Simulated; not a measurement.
**La_Zn (+1) in a 54-atom cell of ZnS (F-43m)**

Aim: the structure, spin and electronic states of La_Zn in ZnS (F-43m) with charge +1. The model is a cell of 54 host atoms with 1 Zn taken out and 1 La put in.

Calculated with an electronic-structure code; plane-wave PAW DFT, r2SCAN; relaxation and single points of a defect supercell at fixed charge in a uniform background.

### 1. The structure

The cell holds 54 atoms: 26 Zn, 27 S and 1 La. Its edges and angles: a = 11.435 Å, b = 11.435 Å, c = 11.435 Å, α = 60.0°, β = 60.0°, γ = 60.0°. It derives from ZnS (space group F-43m). Nearest the centre at fractional (0.667, 0.333, 0.667): La47 at 0.00 Å, S22 at 2.33 Å, S40 at 2.33 Å, S24 at 2.33 Å, S28 at 2.33 Å, Zn43 at 3.81 Å, Zn35 at 3.81 Å, Zn11 at 3.81 Å. The cell carries charge +1.

Screening for the image-charge correction: ε∞ = 6.09, ε0 = 9.21, computed on the host (DFPT, PBEsol, on the r2SCAN cell), and a cell off the functional's own equilibrium shifts the ionic part.

The cell's shortest repeat is 11.4 Å.

### 2. Relaxing the atoms, r2SCAN

Each atom starts 0.05 Å or so off its site in a random direction: a symmetric start keeps its symmetry, and would miss off-centre moves and Jahn–Teller distortions. Forces are taken at one point at (¼, ¼, ¼). The cell holds 1 electron fewer than the neutral one, with a uniform background that keeps it neutral on the whole.

File qp1.relax/input.yaml:

```yaml
crystal:
  lattice:
    - [0.0, 8.08548368, 8.08548368]
    - [8.08548368, 0.0, 8.08548368]
    - [8.08548368, 8.08548368, 0.0]
  atoms:
    - { symbol: Zn, position: [0.0, 0.0, 0.0] }
    - { symbol: S, position: [0.25, 0.25, 0.25] }
    - { symbol: Zn, position: [0.0, 0.0, 0.33333333] }
    - { symbol: S, position: [0.25, 0.25, 0.58333333] }
    - { symbol: Zn, position: [0.0, 0.0, 0.66666667] }
    - { symbol: S, position: [0.25, 0.25, 0.91666667] }
    - { symbol: Zn, position: [0.0, 0.33333333, 0.0] }
    - { symbol: S, position: [0.25, 0.58333333, 0.25] }
    - { symbol: Zn, position: [0.0, 0.33333333, 0.33333333] }
    - { symbol: S, position: [0.25, 0.58333333, 0.58333333] }
    - { symbol: Zn, position: [0.0, 0.33333333, 0.66666667] }
    - { symbol: S, position: [0.25, 0.58333333, 0.91666667] }
    - { symbol: Zn, position: [0.0, 0.66666667, 0.0] }
    - { symbol: S, position: [0.25, 0.91666667, 0.25] }
    - { symbol: Zn, position: [0.0, 0.66666667, 0.33333333] }
    - { symbol: S, position: [0.25, 0.91666667, 0.58333333] }
    - { symbol: Zn, position: [0.0, 0.66666667, 0.66666667] }
    - { symbol: S, position: [0.25, 0.91666667, 0.91666667] }
    - { symbol: Zn, position: [0.33333333, 0.0, 0.0] }
    - { symbol: S, position: [0.58333333, 0.25, 0.25] }
    - { symbol: Zn, position: [0.33333333, 0.0, 0.33333333] }
    - { symbol: S, position: [0.58333333, 0.25, 0.58333333] }
    - { symbol: Zn, position: [0.33333333, 0.0, 0.66666667] }
    - { symbol: S, position: [0.58333333, 0.25, 0.91666667] }
    - { symbol: Zn, position: [0.33333333, 0.33333333, 0.0] }
    - { symbol: S, position: [0.58333333, 0.58333333, 0.25] }
    - { symbol: Zn, position: [0.33333333, 0.33333333, 0.33333333] }
    - { symbol: S, position: [0.58333333, 0.58333333, 0.58333333] }
    - { symbol: Zn, position: [0.33333333, 0.33333333, 0.66666667] }
    - { symbol: S, position: [0.58333333, 0.58333333, 0.91666667] }
    - { symbol: Zn, position: [0.33333333, 0.66666667, 0.0] }
    - { symbol: S, position: [0.58333333, 0.91666667, 0.25] }
    - { symbol: Zn, position: [0.33333333, 0.66666667, 0.33333333] }
    - { symbol: S, position: [0.58333333, 0.91666667, 0.58333333] }
    - { symbol: Zn, position: [0.33333333, 0.66666667, 0.66666667] }
    - { symbol: S, position: [0.58333333, 0.91666667, 0.91666667] }
    - { symbol: Zn, position: [0.66666667, 0.0, 0.0] }
    - { symbol: S, position: [0.91666667, 0.25, 0.25] }
    - { symbol: Zn, position: [0.66666667, 0.0, 0.33333333] }
    - { symbol: S, position: [0.91666667, 0.25, 0.58333333] }
    - { symbol: Zn, position: [0.66666667, 0.0, 0.66666667] }
    - { symbol: S, position: [0.91666667, 0.25, 0.91666667] }
    - { symbol: Zn, position: [0.66666667, 0.33333333, 0.0] }
    - { symbol: S, position: [0.91666667, 0.58333333, 0.25] }
    - { symbol: Zn, position: [0.66666667, 0.33333333, 0.33333333] }
    - { symbol: S, position: [0.91666667, 0.58333333, 0.58333333] }
    - { symbol: La, position: [0.66666667, 0.33333333, 0.66666667] }
    - { symbol: S, position: [0.91666667, 0.58333333, 0.91666667] }
    - { symbol: Zn, position: [0.66666667, 0.66666667, 0.0] }
    - { symbol: S, position: [0.91666667, 0.91666667, 0.25] }
    - { symbol: Zn, position: [0.66666667, 0.66666667, 0.33333333] }
    - { symbol: S, position: [0.91666667, 0.91666667, 0.58333333] }
    - { symbol: Zn, position: [0.66666667, 0.66666667, 0.66666667] }
    - { symbol: S, position: [0.91666667, 0.91666667, 0.91666667] }
  host:
    repeats: [3, 3, 3]
    atoms:
      - { symbol: Zn, position: [0.0, 0.0, 0.0] }
      - { symbol: S, position: [0.75, 0.75, 0.75] }
total_charge: 1
basis:
  ecutwfc: 500
  xc_grid: 2
hamiltonian:
  xc: r2scan
  pseudopotentials: { kind: paw, paw: { folder: soft_1 } }
kpoints:
  mp_grid: { grid: [1, 1, 1], shift: [0.25, 0.25, 0.25] }
scf:
  occupations: { method: fixed }
  max_iter: 100
output:
  forces: true
  charged_corrections:
    epsilon: 6.09
    static_epsilon: 9.21
    defect_position: [0.666667, 0.333333, 0.666667]
relax:
  f_tol: 0.02
  max_steps: 80
  random_displacement: { amplitude: 0.05, seed: 4905 }
checkpoint:
  write: "../qp1.relax.run"
  compress: false
  write_wavefunctions: true
  write_every: 100000
```

Run with:

```
$ dft run input.yaml --threads 8 --pin off --max-ram 15073MiB --backend cpu --events-out ev --progress --plain --runs-dir out
```

Numbers of over 12 decimals in the logs are rounded to 6 here.

Log:

```text
[... repeated set-up lines and file paths are left out, and long positions are rounded to six places ...]
Engine: dft, aarch64-unknown-linux-gnu
Pseudopotentials: kind: paw
Pseudopotential: Zn, paw, valence charge 12, recommended cutoff 500 eV (meta_gga), soft_1/Zn.paw
Pseudopotential: S, paw, valence charge 6, recommended cutoff 500 eV (meta_gga), soft_1/S.paw
Pseudopotential: La, paw, valence charge 11, recommended cutoff 500 eV (meta_gga), soft_1/La.paw
Functional definition: r2SCAN
  parameter k0 = 0.174
  parameter k1 = 0.065
  parameter a1 = 4.9479
  exchange = r2scan_x(k0 = k0, k1 = k1, a1 = a1)
  correlation = r2scan_c
Crystal: 54 atoms, lattice volume = 1057.178 Å³
Basis set: ecut = 500 eV, 26813 PW (Γ), exchange–correlation on 180×180×180 points (8 copies of the dense FFT grid, shifted against one another)
Bands: 296, of which v1, the nominal top of the filled ones, is band 242 counted from 1 (241 counted from 0)
Symmetry: 1 space group operations
k-points: 1
Non-local potential: Zn, projectors of the file, l = 0: 2, l = 1: 2, l = 2: 3, l = 3: 1
Non-local potential: S, projectors of the file, l = 0: 2, l = 1: 2, l = 2: 1
Non-local potential: La, projectors of the file, l = 0: 3, l = 1: 2, l = 2: 2, l = 3: 3
PAW form: soft (Blöchl's): semilocal exchange-correlation on the pseudo side does not see the compensation charge
PAW frozen core: Zn, regenerated for the run's functional (the file was generated under x = pbe(κ = 0.804, μ = 0.219515), c = pbe(β = 0.066725))
PAW frozen core: S, regenerated for the run's functional (the file was generated under x = pbe(κ = 0.804, μ = 0.219515), c = pbe(β = 0.066725))
PAW frozen core: La, regenerated for the run's functional (the file was generated under x = pbe(κ = 0.804, μ = 0.219515), c = pbe(β = 0.066725))
PAW one-centre angular grid: Zn, 590 points (default); XC on 160 Gauss nodes
PAW one-centre angular grid: S, 302 points (default); XC on 160 Gauss nodes
PAW one-centre angular grid: La, 974 points (default); XC on 160 Gauss nodes
Initial density: superposition of atomic densities (chi_scale 0.1, normalization cell, long waves kept (reshape's long-wave potential 0.10 eV rms))
Initial wavefunctions: pseudopotential atomic-orbital guess
Functional: x = r2scan, c = r2scan; τ floored in thin density (d = 2e-4 eV/Å³)
SCF iter   1: F=—  HF=-117252.473639 eV  |F-HF|=—  |Δ(HF+E_count)|=         —  Δρ=6.31e-2  dr2=5.05e1  dr2_τ=9.15e-1  ethr=3.10e-3  ⟨swp⟩=5.0  Hψ=1081  notcnv=0  defer=50
preconditioner: auto → Resta (q_TF=auto, 2.395 Å⁻¹)  ε∞=6.3  [insulator: Δε(μ)=0.520 eV  Ē_g=10.934 eV  n_scr=258 (ndim 8)  ℏωp=25.1 eV  f_vac=0.000  ε∞_Penn≈6.3]
SCF iter   2: F=—  HF=-117244.657887 eV  |F-HF|=—  |Δ(HF+E_count)|=    7.82e0  Δρ=2.20e-2  dr2=5.44e0  dr2_τ=2.84e-1  ethr=3.10e-3  ⟨swp⟩=4.0  Hψ=578  notcnv=0  defer=51
SCF iter   3: F=—  HF=-117244.498722 eV  |F-HF|=—  |Δ(HF+E_count)|=   1.59e-1  Δρ=1.38e-2  dr2=1.74e0  dr2_τ=3.59e-2  ethr=1.12e-3  ⟨swp⟩=3.0  Hψ=572  notcnv=0  defer=51
SCF iter   4: F=—  HF=-117244.479117 eV  |F-HF|=—  |Δ(HF+E_count)|=   1.96e-2  Δρ=6.67e-3  dr2=3.17e-1  dr2_τ=9.88e-3  ethr=3.59e-4  ⟨swp⟩=3.0  Hψ=497  notcnv=0  defer=51
SCF iter   5: F=—  HF=-117244.437711 eV  |F-HF|=—  |Δ(HF+E_count)|=   4.14e-2  Δρ=2.08e-3  dr2=5.38e-2  dr2_τ=8.06e-4  ethr=6.55e-5  ⟨swp⟩=3.0  Hψ=538  notcnv=0  defer=52
SCF iter   6: F=—  HF=-117244.444894 eV  |F-HF|=—  |Δ(HF+E_count)|=   7.18e-3  Δρ=4.20e-4  dr2=2.33e-3  dr2_τ=8.73e-5  ethr=1.11e-5  ⟨swp⟩=4.0  Hψ=496  notcnv=0  defer=52
SCF iter   7: F=—  HF=-117244.446616 eV  |F-HF|=—  |Δ(HF+E_count)|=   1.72e-3  Δρ=3.54e-4  dr2=9.29e-4  dr2_τ=1.21e-5  ethr=4.81e-7  ⟨swp⟩=2.0  Hψ=540  notcnv=0  defer=52
SCF iter   8: F=—  HF=-117244.446512 eV  |F-HF|=—  |Δ(HF+E_count)|=   1.04e-4  Δρ=2.26e-4  dr2=3.19e-4  dr2_τ=4.80e-6  ethr=1.92e-7  ⟨swp⟩=2.0  Hψ=491  notcnv=0  defer=52
SCF iter   9: F=—  HF=-117244.446380 eV  |F-HF|=—  |Δ(HF+E_count)|=   1.32e-4  Δρ=5.17e-5  dr2=1.80e-5  dr2_τ=2.29e-7  ethr=6.59e-8  ⟨swp⟩=2.0  Hψ=458  notcnv=0  defer=52
SCF iter  10: F=-117244.446383 eV  HF=-117244.446384 eV  |F-HF|=6.43e-7  |Δ(HF+E_count)|=   4.14e-6  Δρ=1.30e-5  dr2=1.46e-6  dr2_τ=3.57e-8  ethr=2.07e-9  ⟨swp⟩=5.0  Hψ=1172  notcnv=0
SCF 1 converged in 10 iterations: F = -117244.446383 eV  dr2 = 1.46e-6
  greatest PAW one-centre occupation: 0.984 electrons in one spin orbital (limit 2), on the Zn atom at site 42 (counted from 0), in its partial waves of l = 2
relax step   1: F+E_penalty+E_count = -117244.44638319 eV  Δ(F+E_penalty+E_count) = +0.000e0 eV  max|allowed force component| = 4.024e0 eV/Å  Δτ_max = 0.0000 Å  (10 SCF iters, dr2 threshold 1.00e-5 eV, accepted)
[... the SCF cycles and remarks between the steps are left out from here to the last step ...]
relax step   2: F+E_penalty+E_count = -117247.71948490 eV  Δ(F+E_penalty+E_count) = -3.273e0 eV  max|allowed force component| = 1.540e0 eV/Å  Δτ_max = 0.1949 Å  (6 SCF iters, dr2 threshold 1.00e-4 eV, accepted)
relax step   3: F+E_penalty+E_count = -117248.78265665 eV  Δ(F+E_penalty+E_count) = -1.063e0 eV  max|allowed force component| = 3.611e-1 eV/Å  Δτ_max = 0.1976 Å  (6 SCF iters, dr2 threshold 1.00e-4 eV, accepted)
relax step   4: F+E_penalty+E_count = -117248.82692734 eV  Δ(F+E_penalty+E_count) = -4.427e-2 eV  max|allowed force component| = 1.286e-1 eV/Å  Δτ_max = 0.1963 Å  (7 SCF iters, dr2 threshold 8.15e-6 eV, accepted)
relax step   5: F+E_penalty+E_count = -117248.85404145 eV  Δ(F+E_penalty+E_count) = -2.711e-2 eV  max|allowed force component| = 5.109e-2 eV/Å  Δτ_max = 0.1494 Å  (8 SCF iters, dr2 threshold 1.03e-6 eV, accepted)
relax step   6: F+E_penalty+E_count = -117248.86604248 eV  Δ(F+E_penalty+E_count) = -1.200e-2 eV  max|allowed force component| = 4.823e-2 eV/Å  Δτ_max = 0.1191 Å  (9 SCF iters, accepted)
relax step   7: F+E_penalty+E_count = -117248.86871242 eV  Δ(F+E_penalty+E_count) = -2.670e-3 eV  max|allowed force component| = 1.455e-1 eV/Å  Δτ_max = 0.1997 Å  (9 SCF iters, accepted)
relax step   8: F+E_penalty+E_count = -117248.87312336 eV  Δ(F+E_penalty+E_count) = -4.411e-3 eV  max|allowed force component| = 2.807e-2 eV/Å  Δτ_max = 0.0597 Å  (5 SCF iters, dr2 threshold 1.89e-5 eV, accepted)
SCF iter   1: F=—  HF=-117248.863288 eV  |F-HF|=—  |Δ(HF+E_count)|=         —  Δρ=6.75e-4  dr2=5.15e-3  dr2_τ=6.45e-3  ethr=7.95e-6  ⟨swp⟩=6.0  Hψ=723  notcnv=0  defer=52
SCF iter   2: F=—  HF=-117248.873561 eV  |F-HF|=—  |Δ(HF+E_count)|=   1.03e-2  Δρ=3.52e-4  dr2=1.15e-3  dr2_τ=2.60e-5  ethr=1.06e-6  ⟨swp⟩=2.0  Hψ=567  notcnv=0  defer=52
SCF iter   3: F=—  HF=-117248.873440 eV  |F-HF|=—  |Δ(HF+E_count)|=   1.21e-4  Δρ=6.60e-5  dr2=4.98e-5  dr2_τ=3.26e-6  ethr=2.37e-7  ⟨swp⟩=2.0  Hψ=488  notcnv=0  defer=52
SCF iter   4: F=—  HF=-117248.874110 eV  |F-HF|=—  |Δ(HF+E_count)|=   6.70e-4  Δρ=2.36e-5  dr2=6.70e-6  dr2_τ=1.60e-7  ethr=1.03e-8  ⟨swp⟩=2.0  Hψ=486  notcnv=0  defer=50
SCF iter   5: F=—  HF=-117248.874112 eV  |F-HF|=—  |Δ(HF+E_count)|=   1.99e-6  Δρ=2.59e-5  dr2=3.89e-6  dr2_τ=5.31e-8  ethr=1.38e-9  ⟨swp⟩=2.0  Hψ=488  notcnv=0  defer=50
SCF iter   6: F=—  HF=-117248.874110 eV  |F-HF|=—  |Δ(HF+E_count)|=   1.98e-6  Δρ=4.77e-6  dr2=1.90e-7  dr2_τ=5.91e-9  ethr=8.04e-10  ⟨swp⟩=2.0  Hψ=485  notcnv=0  defer=52
SCF iter   7: F=-117248.874110 eV  HF=-117248.874110 eV  |F-HF|=3.41e-9  |Δ(HF+E_count)|=   1.05e-7  Δρ=9.97e-7  dr2=1.57e-8  dr2_τ=5.91e-10  ethr=2.07e-11  ⟨swp⟩=4.0  Hψ=1026  notcnv=0
SCF 9 converged in 7 iterations: F = -117248.874110 eV  dr2 = 1.57e-8
relax step   9: F+E_penalty+E_count = -117248.87411029 eV  Δ(F+E_penalty+E_count) = -9.869e-4 eV  max|allowed force component| = 1.240e-2 eV/Å  Δτ_max = 0.0279 Å  (7 SCF iters, accepted)
NSCF: frozen V_eff on 1 k-points
the band table was solved once a step of the walk had ended and its energy, with any forces and stress, was formed, with the checks that follow a solve (1291 applications of the Hamiltonian). They found nothing against the state; [...]
iter 1 solved again at ethr=3.24e-12 eV; its pass at ethr=3.10e-3 eV (dr2=1.57e-8 eV) is discarded
SCF iter   1: F=—  HF=-117248.874110 eV  |F-HF|=—  |Δ(HF+E_count)|=         —  Δρ=9.99e-7  dr2=1.57e-8  dr2_τ=5.91e-10  ethr=3.24e-12  ⟨swp⟩=3.0  Hψ=1067  notcnv=0
SCF iter   2: F=-117248.874110 eV  HF=-117248.874110 eV  |F-HF|=5.09e-10  |Δ(HF+E_count)|=  7.57e-10  Δρ=5.67e-7  dr2=7.09e-9  dr2_τ=6.94e-11  ethr=3.24e-12  ⟨swp⟩=3.0  Hψ=753  notcnv=0
SCF 10 converged in 2 iterations: F = -117248.874110 eV  dr2 = 7.09e-9
NSCF: frozen V_eff on 1 k-points
the band table was solved once a step of the walk had ended and its energy, with any forces and stress, was formed, with the checks that follow a solve (915 applications of the Hamiltonian). They found nothing against the state; [...]
SCF converged after 2 iterations
Free energy (F): -117248.874110 eV
Harris-Foulkes:  -117248.874110 eV  (|F-HF|=5.09e-10)
Internal energy: -117248.874110 eV  (E = F + TS)
E sigma→0 (E₀):  -117248.874110 eV
Fermi energy:    5.839162 eV
--- Per-component energies (eV) ---
  E_band       = 5.560117
  E_kinetic    = 6849.590348
  E_local      = -59563.035021  (includes V_loc(G=0)·N_el)
  E_nonlocal   = 22495.790822
  E_hartree    = 22809.080047
  E_xc         = -4220.613309
  E_vxc        = -3896.768859  (∫ρ·V_xc dr)
  E_paw        = -71921.507081  (= ΣΔE_a)
  E_vpaw       = -11687.086520  (= ΣTr[D̂ρ^β])
  E_aug_tail   = 0.001870  (compensation charges beyond the density's cutoff)
  E_vtau       = 188.909881  (kinetic-family band-sum trace: ∫τ·v_τ [+ j·A + Jᵃ·Aᵃ] dr)
  E_ewald      = -33690.538269
  E_core_change = -7.643517  (= ΣΔE_core)
  E_smearing   = -0.000000  (= −TS)
  E_closure    = 0.000000  (closes the sum)
  E_deformation_potential = 12.347464  (in the stress; not in F)
  Σ components = -117248.874110   (vs F -117248.874110, Δ=0.00e0)
--- Forces (eV/Å), atoms counted from 1 ---
  atom   1  Zn     0.00017786     0.00167627     0.00080125
  atom   2  S      0.00034850    -0.00336549    -0.00164636
  [... 8 atoms left out ...]
  atom  11  Zn     0.00531373     0.00047227     0.00060872
  [... 10 atoms left out ...]
  atom  22  S      0.01093655     0.01140059     0.01240860
  [... 1 atom left out ...]
  atom  24  S     -0.00135347    -0.00193064     0.00352969
  atom  25  Zn     0.00195280    -0.00156910    -0.00353519
  [... 2 atoms left out ...]
  atom  28  S     -0.00212310     0.00247075    -0.00199988
  [... 6 atoms left out ...]
  atom  35  Zn     0.00192623    -0.00395144    -0.00172398
  [... 4 atoms left out ...]
  atom  40  S      0.00237367    -0.00254112    -0.00368057
  [... 2 atoms left out ...]
  atom  43  Zn     0.00144134     0.00044552     0.00381107
  [... 3 atoms left out ...]
  atom  47  La    -0.00564855    -0.00546405    -0.00471824
  [... 5 atoms left out ...]
  atom  53  Zn     0.00028233     0.00543651     0.00102009
  [... 1 atom left out ...]
  max |Σ_I F_I| component: 1.82e-4 eV/Å
--- Charged-cell corrections in eV (Makov–Payne, q = +1.000 e, ε = 9.210) ---
  F (periodic)     = -117248.874110  (uncorrected; the corrections below are reported, never added to it)
  E_corr1          = +0.221642  (monopole, q²α_M/2εL)
  F Makov-Payne    = -117248.652468  (F + E_corr1; no measured alignment; for a localised charge, not one spread in a band: unchecked)
  no potential alignment in this run, which stands beside a crystal: run the host's input off dft write-host-input, and read the two finished runs by dft place-levels (neither reads a slab, a wire or a sheet, whose cell leaves a vacuum)
--- Band table (eV) ---
  k-point 0: bands = ["-26.6361", "-10.4368", "-10.4367", "-10.1787", [... 288 left out ...] "12.8280", "12.8641", "12.8643", "12.9511"]
--- Relaxed structure (9 steps of the walk, 9 accepted, 0 SCFs on fresh bases) ---
  F+E_penalty+E_count = -117248.87411029 eV   max|allowed force component| = 1.240e-2 eV/Å
  atoms:
    - { symbol: Zn, position: [-0.001454, -0.003887, -0.001615] }
    - { symbol: S, position: [0.250932, 0.250265, 0.250685] }
    [... 8 atoms left out ...]
    - { symbol: Zn, position: [0.020895, 0.328953, 0.661452] }
    [... 10 atoms left out ...]
    - { symbol: S, position: [0.591451, 0.258768, 0.591241] }
    [... 1 atom left out ...]
    - { symbol: S, position: [0.563819, 0.231101, 0.966826] }
    - { symbol: Zn, position: [0.319331, 0.333124, 0.005934] }
    [... 2 atoms left out ...]
    - { symbol: S, position: [0.563858, 0.634321, 0.563588] }
    [... 6 atoms left out ...]
    - { symbol: Zn, position: [0.319371, 0.673451, 0.665604] }
    [... 4 atoms left out ...]
    - { symbol: S, position: [0.967133, 0.231134, 0.563593] }
    [... 2 atoms left out ...]
    - { symbol: Zn, position: [0.661664, 0.328908, 0.020642] }
    [... 3 atoms left out ...]
    - { symbol: La, position: [0.693513, 0.360733, 0.693248] }
    [... 5 atoms left out ...]
    - { symbol: Zn, position: [0.661648, 0.688141, 0.661433] }
    [... 1 atom left out ...]
```

The job ended after 2.2 min (8 threads of Arm Neoverse V2, shared host; peak memory 3 GiB; 17 min of CPU time).

The steps of the relaxation:

```
step  energy less that of the first step (eV)  largest force component (eV/Å)
   1                                   0.0000                          4.0237
   2                                  -3.2731                          1.5397
   3                                  -4.3363                          0.3611
   4                                  -4.3805                          0.1286
   5                                  -4.4077                          0.0511
   6                                  -4.4197                          0.0482
   7                                  -4.4223                          0.1455
   8                                  -4.4267                          0.0281
   9                                  -4.4277                          0.0124
```

The atoms that moved most (Å, from the sites as typed, ahead of the random displacement, the mean shift of all atoms taken out):

```
atom      dx      dy      dz  length
La47   0.432   0.433   0.433   0.749
 S40  -0.316   0.249   0.250   0.474
 S24   0.249   0.249  -0.316   0.473
 S28   0.248  -0.316   0.249   0.473
 S22   0.131   0.131   0.131   0.226
Zn11  -0.082   0.128   0.128   0.198
Zn43   0.127   0.127  -0.082   0.198
Zn53   0.127  -0.082   0.127   0.198
```

The largest force component ends at 0.0124 eV/Å, within the tolerance of 0.02 eV/Å. The energy fell by 4.43 eV, counted from the randomly displaced start.

Neighbours of La47 at the end:

```
atom  distance (Å)
 S24         2.665
 S28         2.665
 S40         2.666
 S22         2.857
Zn43         3.419
Zn53         3.419
Zn11         3.419
 S30         3.732
 S42         3.732
 S46         3.732
```

[end of part 1 of 2]

[Logs are printed without paths, hosts, clocks, repeated set-up lines and the standing remarks that a program may print on its own settings, such as how far it seeks lower states.]

[Hosts, paths, dates, database ids (printed as entryN), source tags and the programs' standing remarks are cut or masked in the printed files.]

[A defect's name tells the site on which it was built; relaxed atoms can leave that site.]

[For some hosts the program warned that the k-mesh of the response run may be too coarse for force constants and the static dielectric constant; such warnings are not shown here.]
